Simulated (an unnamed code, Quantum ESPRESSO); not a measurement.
## Optical response of a layer of SnS2 (model structure)

A sheet has no bulk dielectric constant, so the results for SnS2 (model structure) are given per area. The structure is a model built here, which may or may not match a known phase. The cell is first relaxed with the unnamed code.

Program: Quantum ESPRESSO 7.5. Level of theory: DFT, PBE, plane waves with norm-conserving potentials (PseudoDojo), scalar-relativistic, independent-particle optical response without local fields and without the non-local commutator. Results are calculated unless marked as measured.

## (1) Starting point

The cell holds 3 atoms: 1 Sn and 2 S. Cell: a = 3.668 Å, b = 3.668 Å, c = 29.711 Å, α = 90.0°, β = 90.0°, γ = 90.0°. All Ge replaced by Sn in a single layer of GeS2. Vacuum lies along c. The height across the vacuum is the one that the program set for its solve, not the one typed.

## (2) Relaxation

Spectra hang on bond lengths, so the cell is first brought to its minimum.

This step: DFT, PBE, plane-wave PAW, default files, scalar-relativistic, relaxation (unnamed code).

input.yaml

```yaml
crystal:
  lattice:
    - [3.66805766, 0.0, 0.0]
    - [0.0, 3.66805766, 0.0]
    - [0.0, 0.0, 18.80997154]
  atoms:
    - { symbol: Sn, position: [0.0, 0.5, 0.5] }
    - { symbol: S, position: [0.0, 0.0, 0.57856416] }
    - { symbol: S, position: [0.5, 0.5, 0.42143584] }
  periodic: [true, true, false]
kpoints:
  mp_grid: { grid: [6, 6, 1] }
scf:
  occupations: { method: fermi_dirac, width: 0.05 }
hamiltonian:
  xc: pbe
output:
  forces: true
  stress: true
relax:
  f_tol: 0.02
  max_steps: 50
  cell: {}
```

Run with:

```bash
dft run input.yaml --threads 4 --pin off --max-ram 8192MiB --backend cpu --events-out ev --progress --plain --runs-dir out
```

Numbers of over 12 decimals in the logs are rounded to 6 here.

Output:

```text
Warning: crystal.periodic: the lattice vector that does not repeat stood 0.000° off the slab's normal, 18.810 Å along it as the deck builds it. The run solves the slab on a vector along the normal, 29.711 Å long, with every atom where it was (on the deck's vector they left 15.85 Å outside them, and the widest stretch free of ions among them is 1.48 Å). A fractional position that the run reports is one of the run's ce [...]
crystal.periodic: the lattice vector that does not repeat stood 0.000° off the slab's normal, 18.810 Å along it as the deck builds it. The run solves the slab on a vector along the normal, 29.711 Å long, with every atom where it was (on the deck's vector they left 15.85 Å outside them, and the widest stretch free of ions among them is 1.48 Å). A fractional position that the run reports is one of the run's cell, which [...]
Engine: dft, aarch64-unknown-linux-gnu
Pseudopotentials: kind: paw
Pseudopotential: Sn, paw, valence charge 14, recommended cutoff 420 eV (normal), Sn.paw
Pseudopotential: S, paw, valence charge 6, recommended cutoff 420 eV (normal), S.paw
Functional definition: PBE
  parameter kappa = 0.804
  parameter beta = 0.066725
  exchange = pbe_x(kappa = kappa, mu = beta*pi^2/3)
  correlation = pbe_c(beta = beta)
Crystal: 3 atoms, lattice volume = 399.753 Å³
Basis set: ecut = 420 eV, 7819 PW (Γ), exchange–correlation on 50×50×400 points (8 copies of the dense FFT grid, shifted against one another)
Bands: 17, of which v1, the nominal top of the filled ones, is band 13 counted from 1 (12 counted from 0)
Symmetry: 8 space group operations
Space group: P-4m2 (ITA 115), of the structure as read, at distance tolerance 7.4e-5 Å
k-points: 10 of 36
Non-local potential: Sn, projectors of the file, l = 0: 2, l = 1: 2, l = 2: 2, l = 3: 2
Non-local potential: S, projectors of the file, l = 0: 2, l = 1: 2, l = 2: 2
PAW form: soft (Blöchl's): semilocal exchange-correlation on the pseudo side does not see the compensation charge
PAW one-centre angular grid: Sn, 590 points (default); XC on 64 Gauss nodes
PAW one-centre angular grid: S, 110 points (default); XC on 64 Gauss nodes
Initial density: superposition of atomic densities (neutral atoms: chi_scale 0, normalization atom), corrected by the library's trained network
Initial wavefunctions: pseudopotential atomic-orbital guess
Functional: x = pbe(κ = 0.804, μ = 0.219515), c = pbe(β = 0.066725)
SCF iter   1: F=—  HF=-7829.052467 eV  |F-HF|=—  |Δ(HF+E_count)|=         —  Δρ=6.12e-4  dr2=2.47e-3  ethr=1.77e-3  ⟨swp⟩=13.1  Hψ=1589  notcnv=0
preconditioner: auto → Resta (q_TF=auto, 1.730 Å⁻¹)  ε∞=1.6  [insulator: Δε(μ)=1.805 eV  Ē_g=9.773 eV  σ=0.050 eV  W_gap=1.00  n_scr=28 (ndim 8)  ℏωp=7.4 eV  f_vac=0.777  D(μ)=0.00/eV (n_scr^D=0)  ε∞_Penn≈1.6  vacuum switching on, ρ_ref=6.9e-3 e/Å³]
SCF iter   2: F=—  HF=-7829.052595 eV  |F-HF|=—  |Δ(HF+E_count)|=   1.28e-4  Δρ=3.27e-4  dr2=4.87e-4  ethr=9.49e-6  ⟨swp⟩=3.9  Hψ=506  notcnv=0
SCF iter   3: F=—  HF=-7829.053188 eV  |F-HF|=—  |Δ(HF+E_count)|=   5.93e-4  Δρ=1.29e-4  dr2=8.87e-5  ethr=1.87e-6  ⟨swp⟩=2.3  Hψ=250  notcnv=0
SCF iter   4: F=—  HF=-7829.053439 eV  |F-HF|=—  |Δ(HF+E_count)|=   2.51e-4  Δρ=3.94e-5  dr2=1.15e-5  ethr=3.41e-7  ⟨swp⟩=3.7  Hψ=387  notcnv=0
SCF iter   5: F=—  HF=-7829.053451 eV  |F-HF|=—  |Δ(HF+E_count)|=   1.23e-5  Δρ=1.51e-5  dr2=9.07e-7  ethr=4.41e-8  ⟨swp⟩=2.8  Hψ=327  notcnv=0
SCF iter   6: F=-7829.053452 eV  HF=-7829.053452 eV  |F-HF|=2.77e-8  |Δ(HF+E_count)|=   6.37e-7  Δρ=2.30e-6  dr2=3.07e-8  ethr=3.85e-10  ⟨swp⟩=5.4  Hψ=949  notcnv=0
SCF 1 converged in 6 iterations: F = -7829.053452 eV  dr2 = 3.07e-8
  greatest PAW one-centre occupation: 0.992 electrons in one spin orbital (limit 2), on the Sn atom at site 0 (counted from 0), in its partial waves of l = 2
relax step   1: F+E_penalty+E_count = -7829.05345213 eV  Δ(F+E_penalty+E_count) = +0.000e0 eV  max|allowed force component| = 1.281e0 eV/Å  Δτ_max = 0.0000 Å  P = +3.892 N/m  Ω = 399.753 Å³  fix = [c, alpha, beta]  reactions: c +0.000 N/m  (6 SCF iters, dr2 threshold 1.00e-7 eV, accepted)
Crystal: 3 atoms, lattice volume = 411.076 Å³
Basis set: ecut = 420 eV, 8059 PW (Γ), exchange–correlation on 50×50×400 points (8 copies of the dense FFT grid, shifted against one another)
Initial density: handed on by an earlier stage of this run
Initial wavefunctions: those handed on with the density
iter 1 solved again at ethr=1.55e-4 eV; its pass at ethr=3.10e-3 eV (dr2=4.04e-2 eV) is discarded
SCF iter   1: F=—  HF=-7829.216390 eV  |F-HF|=—  |Δ(HF+E_count)|=         —  Δρ=2.57e-3  dr2=4.13e-2  ethr=1.55e-4  ⟨swp⟩=2.0  Hψ=1464  notcnv=0
preconditioner: auto → Resta (q_TF=auto, 1.722 Å⁻¹)  ε∞=1.6  [insulator: Δε(μ)=1.461 eV  Ē_g=9.254 eV  σ=0.050 eV  W_gap=1.00  n_scr=28 (ndim 8)  ℏωp=7.3 eV  f_vac=0.770  D(μ)=0.00/eV (n_scr^D=0)  ε∞_Penn≈1.6  vacuum switching on, ρ_ref=6.2e-3 e/Å³]
SCF iter   2: F=—  HF=-7829.205288 eV  |F-HF|=—  |Δ(HF+E_count)|=   1.11e-2  Δρ=1.04e-3  dr2=4.02e-3  ethr=1.55e-4  ⟨swp⟩=2.3  Hψ=270  notcnv=0
SCF iter   3: F=—  HF=-7829.205175 eV  |F-HF|=—  |Δ(HF+E_count)|=   1.14e-4  Δρ=4.64e-4  dr2=8.11e-4  ethr=1.55e-5  ⟨swp⟩=2.6  Hψ=274  notcnv=0
SCF iter   4: F=—  HF=-7829.205193 eV  |F-HF|=—  |Δ(HF+E_count)|=   1.79e-5  Δρ=1.52e-4  dr2=8.21e-5  ethr=3.12e-6  ⟨swp⟩=2.5  Hψ=242  notcnv=0
SCF iter   5: F=—  HF=-7829.205111 eV  |F-HF|=—  |Δ(HF+E_count)|=   8.17e-5  Δρ=3.19e-5  dr2=3.20e-6  ethr=3.16e-7  ⟨swp⟩=3.0  Hψ=286  notcnv=0
SCF iter   6: F=-7829.205114 eV  HF=-7829.205114 eV  |F-HF|=6.88e-8  |Δ(HF+E_count)|=   2.96e-6  Δρ=4.83e-6  dr2=1.05e-7  ethr=1.15e-9  ⟨swp⟩=5.1  Hψ=947  notcnv=0
SCF 2 converged in 6 iterations: F = -7829.205114 eV  dr2 = 1.05e-7
relax step   2: F+E_penalty+E_count = -7829.20511399 eV  Δ(F+E_penalty+E_count) = -1.517e-1 eV  max|allowed force component| = 2.414e-1 eV/Å  Δτ_max = 0.1047 Å  P = +0.611 N/m  Ω = 411.076 Å³  energy of the carried Pulay correction = -5.739e-4 eV  fix = [c, alpha, beta]  reactions: c +0.000 N/m  (6 SCF iters, dr2 threshold 3.00e-7 eV, accepted)
Crystal: 3 atoms, lattice volume = 421.251 Å³
Basis set: ecut = 420 eV, 8187 PW (Γ), exchange–correlation on 50×50×400 points (8 copies of the dense FFT grid, shifted against one another)
iter 1 solved again at ethr=1.38e-5 eV; its pass at ethr=3.10e-3 eV (dr2=3.58e-3 eV) is discarded
SCF iter   1: F=—  HF=-7829.223998 eV  |F-HF|=—  |Δ(HF+E_count)|=         —  Δρ=9.09e-4  dr2=3.82e-3  ethr=1.38e-5  ⟨swp⟩=3.0  Hψ=1473  notcnv=0
preconditioner: auto → Resta (q_TF=auto, 1.715 Å⁻¹)  ε∞=1.6  [insulator: Δε(μ)=1.429 eV  Ē_g=9.287 eV  σ=0.050 eV  W_gap=1.00  n_scr=28 (ndim 8)  ℏωp=7.2 eV  f_vac=0.774  D(μ)=0.00/eV (n_scr^D=0)  ε∞_Penn≈1.6  vacuum switching on, ρ_ref=6.3e-3 e/Å³]
SCF iter   2: F=—  HF=-7829.223110 eV  |F-HF|=—  |Δ(HF+E_count)|=   8.87e-4  Δρ=4.13e-4  dr2=6.50e-4  ethr=1.38e-5  ⟨swp⟩=2.6  Hψ=254  notcnv=0
SCF iter   3: F=—  HF=-7829.223006 eV  |F-HF|=—  |Δ(HF+E_count)|=   1.04e-4  Δρ=1.55e-4  dr2=2.00e-4  ethr=2.50e-6  ⟨swp⟩=3.5  Hψ=318  notcnv=0
SCF iter   4: F=—  HF=-7829.222861 eV  |F-HF|=—  |Δ(HF+E_count)|=   1.45e-4  Δρ=3.58e-5  dr2=3.65e-6  ethr=7.67e-7  ⟨swp⟩=2.0  Hψ=226  notcnv=0
SCF iter   5: F=-7829.222863 eV  HF=-7829.222864 eV  |F-HF|=9.83e-8  |Δ(HF+E_count)|=   2.25e-6  Δρ=7.00e-6  dr2=2.35e-7  ethr=1.15e-9  ⟨swp⟩=5.7  Hψ=975  notcnv=0
SCF 3 converged in 5 iterations: F = -7829.222863 eV  dr2 = 2.35e-7
relax step   3: F+E_penalty+E_count = -7829.22286342 eV  Δ(F+E_penalty+E_count) = -1.775e-2 eV  max|allowed force component| = 2.988e-2 eV/Å  Δτ_max = 0.0343 Å  P = +0.242 N/m  Ω = 421.251 Å³  energy of the carried Pulay correction = -1.076e-3 eV  fix = [c, alpha, beta]  reactions: c +0.000 N/m  (5 SCF iters, dr2 threshold 3.00e-7 eV, accepted)
[...]
relax step   4: F+E_penalty+E_count = -7829.22412431 eV  Δ(F+E_penalty+E_count) = -1.261e-3 eV  max|allowed force component| = 4.864e-3 eV/Å  Δτ_max = 0.0096 Å  P = +0.037 N/m  Ω = 425.466 Å³  energy of the carried Pulay correction = -1.281e-3 eV  fix = [c, alpha, beta]  reactions: c +0.000 N/m  (5 SCF iters, dr2 threshold 8.69e-8 eV, accepted)
Basis set: ecut = 420 eV, 8267 PW (Γ), exchange–correlation on 54×54×400 points (8 copies of the dense FFT grid, shifted against one another)
Initial wavefunctions: pseudopotential atomic-orbital guess (no wavefunctions were taken with the density)
iter 1 solved again at ethr=1.91e-6 eV; its pass at ethr=3.10e-3 eV (dr2=4.97e-4 eV) is discarded
SCF iter   1: F=—  HF=-7829.225403 eV  |F-HF|=—  |Δ(HF+E_count)|=         —  Δρ=2.41e-5  dr2=4.04e-7  ethr=1.91e-6  ⟨swp⟩=3.9  Hψ=2011  notcnv=0
eigensolver tolerance schedule: the retry pair's looser diagonalisation over-reported the residual by 1228.83 of it (diagonalisation noise at 3.13 of the residual, at the tolerance the schedule requests for it); recorded, not acted on — ethr = c·dr2/N_el stays at c = 1.0e-1
preconditioner: auto → Resta (q_TF=auto, 1.712 Å⁻¹)  ε∞=1.6  [insulator: Δε(μ)=1.428 eV  Ē_g=9.278 eV  σ=0.050 eV  W_gap=1.00  n_scr=28 (ndim 8)  ℏωp=7.2 eV  f_vac=0.774  D(μ)=0.00/eV (n_scr^D=0)  ε∞_Penn≈1.6  vacuum switching on, ρ_ref=6.2e-3 e/Å³]
SCF iter   2: F=—  HF=-7829.225302 eV  |F-HF|=—  |Δ(HF+E_count)|=   1.01e-4  Δρ=1.14e-5  dr2=8.93e-8  ethr=1.55e-9  ⟨swp⟩=4.4  Hψ=489  notcnv=0
SCF iter   3: F=—  HF=-7829.225305 eV  |F-HF|=—  |Δ(HF+E_count)|=   2.81e-6  Δρ=3.34e-6  dr2=7.34e-9  ethr=3.44e-10  ⟨swp⟩=2.3  Hψ=271  notcnv=0
SCF iter   4: F=—  HF=-7829.225305 eV  |F-HF|=—  |Δ(HF+E_count)|=   4.84e-7  Δρ=3.99e-7  dr2=1.55e-9  ethr=2.82e-11  ⟨swp⟩=2.7  Hψ=333  notcnv=0
SCF iter   5: F=—  HF=-7829.225305 eV  |F-HF|=—  |Δ(HF+E_count)|=  7.70e-10  Δρ=1.75e-7  dr2=9.12e-11  ethr=5.98e-12  ⟨swp⟩=2.8  Hψ=280  notcnv=0
SCF iter   6: F=-7829.225305 eV  HF=-7829.225305 eV  |F-HF|=2.92e-10  |Δ(HF+E_count)|=  4.83e-10  Δρ=2.56e-8  dr2=4.13e-12  ethr=1.00e-12  ⟨swp⟩=9.2  Hψ=1041  notcnv=0
SCF 5 converged in 6 iterations: F = -7829.225305 eV  dr2 = 4.13e-12
relax step   5: F+E_penalty+E_count = -7829.22530515 eV  Δ(F+E_penalty+E_count) = -1.181e-3 eV  max|allowed force component| = 3.789e-3 eV/Å  Δτ_max = 0.0000 Å  P = +0.036 N/m  Ω = 425.466 Å³  fix = [c, alpha, beta]  reactions: c +0.000 N/m  stress off target by 3.61e-2 N/m on what of the cell is left free  SCF on the basis re-selected at this cell (its energy is not comparable with the rows above)  (6 SCF iters)
basis re-selected at this cell: Δ(F+E_penalty+E_count) = -1.181e-3 eV, ΔP = -0.001 N/m vs the last step (what re-selecting the basis moved, of the pressure what is left beyond the Pulay correction that the steps carried, after the strain that the cell walked since its last selection, with what the two solves' SCF thresholds leave and, on support functions, any second-order correction that the steps lacked; it is no measure of the basis error at this ecutwfc). The dense FFT grid was sized anew with the basis: this SCF ran on 27×27×200 points, the steps before it on 25×25×200, so part of this shift can come from that change (see relax.cell in the input reference). [rest of the remark cut]
SCF converged after 6 iterations
Free energy (F): -7829.225305 eV
Harris-Foulkes:  -7829.225305 eV  (|F-HF|=2.92e-10)
Internal energy: -7829.225305 eV  (E = F + TS)
E sigma→0 (E₀):  -7829.225305 eV
Entropy (-TS):   -0.000000 eV (-0.000 meV/atom)
Fermi energy:    -5.374577 eV
--- Per-component energies (eV) ---
  E_band       = -453.654491
  E_kinetic    = 397.580876
  E_local      = -27430.866511  (includes V_loc(G=0)·N_el)
  E_nonlocal   = 26.598536
  E_hartree    = 13596.491512
  E_xc         = -573.536677
  E_vxc        = -266.906857  (∫ρ·V_xc dr)
  E_paw        = -5341.964063  (= ΣΔE_a)
  E_vpaw       = -373.043585  (= ΣTr[D̂ρ^β])
  E_aug_tail   = 0.000003  (compensation charges beyond the density's cutoff)
  E_ewald      = 11496.471020
  E_smearing   = -0.000000  (= −TS)
  E_closure    = -0.000000  (closes the sum)
  Σ components = -7829.225305   (vs F -7829.225305, Δ=0.00e0)
--- Forces (eV/Å), atoms counted from 1 ---
  atom   1  Sn     0.00000000     0.00000000     0.00000000
  atom   2  S      0.00000000     0.00000000     0.00378925
  atom   3  S      0.00000000     0.00000000    -0.00378925
  max |Σ_I F_I| component: 2.69e-16 eV/Å
--- 2D stress c σ (N/m, compression-positive) ---
        0.036088       0.000000       0.000000
        0.000000       0.036088       0.000000
        0.000000       0.000000       0.000000
  P = ½ c Tr σ = 0.0361 N/m
--- Relaxed structure (4 steps of the walk, 4 accepted, 1 SCFs on fresh bases) ---
  F+E_penalty+E_count = -7829.22530515 eV   max|allowed force component| = 3.789e-3 eV/Å   (the final SCF, on the basis selected at the relaxed cell)
  cell:  # Å, volume = 425.4664 Å³
    - [3.784189, 0.0, 0]
    - [0.0, 3.784189, 0.0]
    - [0, 0.0, 29.711158]
  atoms:
    - { symbol: Sn, position: [0, 0.5, 0.316547] }
    - { symbol: S, position: [0, 0.0, 0.368333] }
    - { symbol: S, position: [0.5, 0.5, 0.264762] }
```

Run time: 9.1 s. Hardware: 4 threads of Arm Neoverse V1, shared host; peak memory 0.58 GiB; 33 s of CPU time.

With the open boundary the program solves in a cell lengthened to 29.7 Å along the normal; volumes below are of that cell.

Relaxation path:

| step | energy less that of the first step (eV) | largest force component (eV/Å) | volume (Å³) |
| --- | --- | --- | --- |
| 1 | 0.0000 | 1.2809 | 399.75 |
| 2 | -0.1517 | 0.2414 | 411.08 |
| 3 | -0.1694 | 0.0299 | 421.25 |
| 4 | -0.1707 | 0.0049 | 425.47 |
| 5* | -0.1719 | 0.0038 | 425.47 |

Relaxation steps marked * repeat the geometry before them on a plane-wave basis chosen anew for their cell, so energy and pressure can jump there.

The run keeps the 8 symmetry operations that it works with, so distortions that break them were not tested.

| cell as run | before | after | change |
| --- | --- | --- | --- |
| a (Å) | 3.668 | 3.784 | +3.2 % |
| b (Å) | 3.668 | 3.784 | +3.2 % |

The atoms that moved most (Å, along periodic axes as changes of fractional coordinates times the final cell, across vacuum about the mean position):

| atom | dx | dy | dz | length |
| --- | --- | --- | --- | --- |
| S2 | 0.000 | 0.000 | 0.061 | 0.061 |
| S3 | 0.000 | 0.000 | -0.061 | 0.061 |

Final coordinates:

```xyz
3
Lattice="3.7842 0.0000 0.0000 0.0000 3.7842 0.0000 0.0000 0.0000 29.7112" Properties=species:S:1:pos:R:3
Sn    0.0000    1.8921    9.4050
S     0.0000    0.0000   10.9436
S     1.8921    1.8921    7.8664
```

The relaxation ends with a largest force component of 0.0038 eV/Å.

[end of part 1 of 4]

[Machine, clock, banner and «Message from routine» lines are left out of the logs.]

[Logs are printed without paths, hosts, clocks, repeated set-up lines and the standing remarks that a program may print on its own settings, such as how far it seeks lower states.]

[Hosts, paths, dates, database ids (printed as entryN), source tags and the programs' standing remarks are cut or masked in the printed files.]
